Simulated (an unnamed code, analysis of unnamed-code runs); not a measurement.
# Migration in LaScO3 (Pnma): V_O hop (2.9 Å), charge 0, part 2 of 5

How high is the barrier when O changes place in LaScO3 (Pnma)? The case: V_O hop (2.9 Å), charge 0, in a cell of 40 host atoms with 1 O taken out.

unnamed code; plane-wave PAW DFT, PBE; nudged elastic band between two relaxed defect structures.

So far: The starting structure; Relaxation of the start point, charge 0.

## Step 3: Relaxation of the end point, charge 0

Level of this step: plane-wave PAW DFT, PBE; relaxation of all atoms of a defect supercell (unnamed code).

The end point is relaxed in the same cell and settings, so that the two energies compare.

The input, q0.end/input.yaml:

```yaml
crystal:
  lattice:
    - [0.0, 8.14383348, 5.69789441]
    - [5.83496955, 0.0, 5.69789441]
    - [5.83496955, 8.14383348, 0.0]
  atoms:
    - { symbol: La, position: [0.15377151, 0.85806603, 0.09622849] }
    - { symbol: La, position: [0.65377151, 0.35806603, 0.59622849] }
[... 2 atom lines left out ...]
    - { symbol: La, position: [0.14193397, 0.34622849, 0.10806603] }
[... 5 atom lines left out ...]
    - { symbol: Sc, position: [0.25, 0.25, 0.75] }
[... 2 atom lines left out ...]
    - { symbol: Sc, position: [0.5, 0.0, 0.0] }
    - { symbol: Sc, position: [0.0, 0.0, 0.5] }
[... 4 atom lines left out ...]
    - { symbol: O, position: [0.59194801, 0.80693376, 0.15805199] }
[... 5 atom lines left out ...]
    - { symbol: O, position: [0.02702004, 0.17650896, 0.02682359] }
[... 2 atom lines left out ...]
    - { symbol: O, position: [0.77682359, 0.01964742, 0.77702004] }
[... 1 atom line left out ...]
    - { symbol: O, position: [0.51964742, 0.77682359, 0.92650896] }
    - { symbol: O, position: [0.32349104, 0.97297996, 0.73035258] }
[... 3 atom lines left out ...]
    - { symbol: O, position: [0.408373, 1.192147, -0.158373] }
[... 1 atom line left out ...]
    - { symbol: O, position: [0.48035258, 0.22317641, 0.07349104] }
    - { symbol: O, position: [0.98035258, 0.72317641, 0.57349104] }
basis:
  ecutwfc: 420
  xc_grid: 2
hamiltonian:
  xc: pbe
kpoints:
  mp_grid: { grid: [1, 1, 1], shift: [0.25, 0.25, 0.25] }
scf:
  occupations: { method: fixed }
  max_iter: 80
output:
  forces: true
relax:
  f_tol: 0.015
  max_steps: 70
  random_displacement: { amplitude: 0.03, seed: 1194 }
```

Run with:

```console
dft run input.yaml --threads 4 --pin off --max-ram 7536MiB --backend cpu --events-out ev --progress --plain --runs-dir out
```

Numbers of over 12 decimals in the logs are rounded to 6 here.

Output:

```text
[...]
Crystal: 39 atoms, lattice volume = 541.517 Å³
Basis set: ecut = 420 eV, 10651 PW (Γ), exchange–correlation on 144×120×144 points (8 copies of the dense FFT grid, shifted against one another)
Bands: 196, of which v1, the nominal top of the filled ones, is band 157 counted from 1 (156 counted from 0)
Symmetry: 1 space group operations
k-points: 1
[...]
SCF iter   1: F=—  HF=-80215.314285 eV  |F-HF|=—  |Δ(HF+E_count)|=         —  Δρ=4.30e-3  dr2=1.77e-1  ethr=1.77e-3  ⟨swp⟩=4.0  Hψ=672  notcnv=0  defer=36
[...]
SCF iter   7: F=-80215.275610 eV  HF=-80215.275610 eV  |F-HF|=1.37e-7  |Δ(HF+E_count)|=   5.44e-6  Δρ=1.86e-5  dr2=1.72e-6  ethr=1.79e-9  ⟨swp⟩=3.0  Hψ=788  notcnv=0
SCF 1 converged in 7 iterations: F = -80215.275610 eV  dr2 = 1.72e-6
[...]
- { symbol: Sc, position: [0.750549, 0.248099, 0.250169] }
    - { symbol: Sc, position: [0.250968, 0.248657, 0.749624] }
    - { symbol: Sc, position: [0.749261, 0.750828, 0.249696] }
    - { symbol: Sc, position: [0.001149, 0.500142, 0.498369] }
    - { symbol: Sc, position: [0.504054, 0.002912, -0.002352] }
    - { symbol: Sc, position: [-0.000322, -0.000426, 0.503799] }
    - { symbol: Sc, position: [0.500898, 0.500939, -0.000977] }
    - { symbol: O, position: [0.308142, 0.593728, 0.942244] }
    - { symbol: O, position: [0.812137, 0.089943, 0.438250] }
    - { symbol: O, position: [0.092610, 0.306946, 0.657795] }
    - { symbol: O, position: [0.591686, 0.808696, 0.157807] }
    - { symbol: O, position: [0.910301, 0.692545, 0.339188] }
    - { symbol: O, position: [0.191593, 0.907933, 0.558507] }
    - { symbol: O, position: [0.695562, 0.407707, 0.054954] }
    - { symbol: O, position: [0.175334, 0.525567, 0.773387] }
[...]
- { symbol: O, position: [0.405312, 1.191095, -0.154012] }
    - { symbol: O, position: [0.723159, 0.481063, 0.720336] }
    - { symbol: O, position: [0.485293, 0.223068, 0.069389] }
    - { symbol: O, position: [0.983883, 0.722844, 0.570657] }
[key lines of the parts left out:]
SCF converged after 2 iterations
Free energy (F): -80215.495178 eV
Fermi energy:    12.430902 eV
```

It took 25 s on 4 threads of Arm Neoverse V1, shared host; peak memory 0.99 GiB.

Relaxation path:

| step | energy less that of the first step (eV) | largest force component (eV/Å) |
| --- | --- | --- |
| 1 | 0.0000 | 0.7526 |
| 2 | 0.2367 | 1.2652 |
| 3 | -0.2025 | 0.2334 |
| 4 | -0.2146 | 0.0817 |
| 5 | -0.2196 | 0.0120 |
| 6 | -0.2196 | 0.0119 |

Relaxation step 2 was tried and not accepted.

The atoms that moved most (Å, from the sites as typed, ahead of the random displacement, the mean shift of all atoms taken out):

| atom | dx | dy | dz | length |
| --- | --- | --- | --- | --- |
| La5 | 0.024 | -0.033 | 0.017 | 0.044 |
| O29 | -0.017 | -0.033 | -0.019 | 0.042 |
| Sc14 | 0.008 | 0.013 | 0.038 | 0.041 |
| La3 | -0.017 | -0.032 | -0.016 | 0.040 |
| O18 | -0.035 | 0.003 | 0.016 | 0.039 |
| O34 | 0.016 | 0.033 | 0.010 | 0.038 |
| Sc15 | 0.025 | 0.028 | -0.006 | 0.038 |
| O36 | 0.024 | 0.010 | -0.025 | 0.037 |

Neighbours of O36 at the end:

| atom | distance (Å) |
| --- | --- |
| Sc14 | 2.113 |
| Sc11 | 2.127 |
| La2 | 2.419 |
| La5 | 2.526 |
| O26 | 2.916 |
| O38 | 2.955 |
| O24 | 2.960 |
| O31 | 3.030 |
| O29 | 3.034 |
| O34 | 3.045 |
| O32 | 3.049 |

Numbers from this step:

```
free energy                                                                                       : -80215.4952 eV
largest move from the ideal geometry of this structure, a common shift of the far atoms taken out : 0.04401 Å
```

The relaxation gained 0.220 eV and ended with a largest force component of 0.012 eV/Å. The end lies 0.318 eV below the start.

(Part 2 of 5 ends here.)

[Logs are printed without paths, hosts, clocks, repeated set-up lines and the standing remarks that a program may print on its own settings, such as how far it seeks lower states.]

[Hosts, paths, dates, database ids (printed as entryN), source tags and the programs' standing remarks are cut or masked in the printed files.]
